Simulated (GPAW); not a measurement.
# Calculated records

```xyz
3
Lattice="0.000 2.731 2.731 2.731 0.000 2.731 2.731 2.731 0.000" Properties=species:S:1:pos:R:3 pbc="T T T" subject="How CaF2 (Fluorite) absorbs and reflects light" method="DFT, PBE, plane-wave PAW (GPAW data sets), scalar-relativistic, RPA, optical limit (and 1 further level or step)" program="GPAW 26.7.0" settings_of_one_run="response mesh 10×10×10, line width 0.12 eV, local field cutoff 70 eV, cutoff 550 eV, RPA kernel" cost="2 runs, 73 s in all on 1 thread of Arm Neoverse V1, shared host (the runs of this entry)" notes="In this version of GPAW the matrix elements of the optical limit are incomplete, which can lower ε − 1 by up to a tenth where first-row anions or d states rule, and shift it by more in d metals. Excitons and phonon-assisted transitions are missing; PBE gaps are as a rule too small, which pulls the onset down and ε∞ up. Distinct maxima of Im ε, read by a parabola through the highest points, lie at 10.73 eV (4.2) and 12.11 eV (2.2)." electronic_dielectric_constant_eps_infinity_mean_over_x_y_and_z_by_symmetry_where_fewer_were_run_rpa="2.16" main_peak_of_im_epsilon_first_axis="10.7 eV"
Ca    0.000    0.000    0.000
F     4.096    4.096    4.096
F     1.365    1.365    1.365
```

[Machine, clock and banner lines and Python warnings are left out of the logs.]

[Logs are printed without paths, hosts, clocks, repeated set-up lines and the standing remarks that a program may print on its own settings, such as how far it seeks lower states.]

[Hosts, paths, dates, database ids (printed as entryN), source tags and the programs' standing remarks are cut or masked in the printed files.]
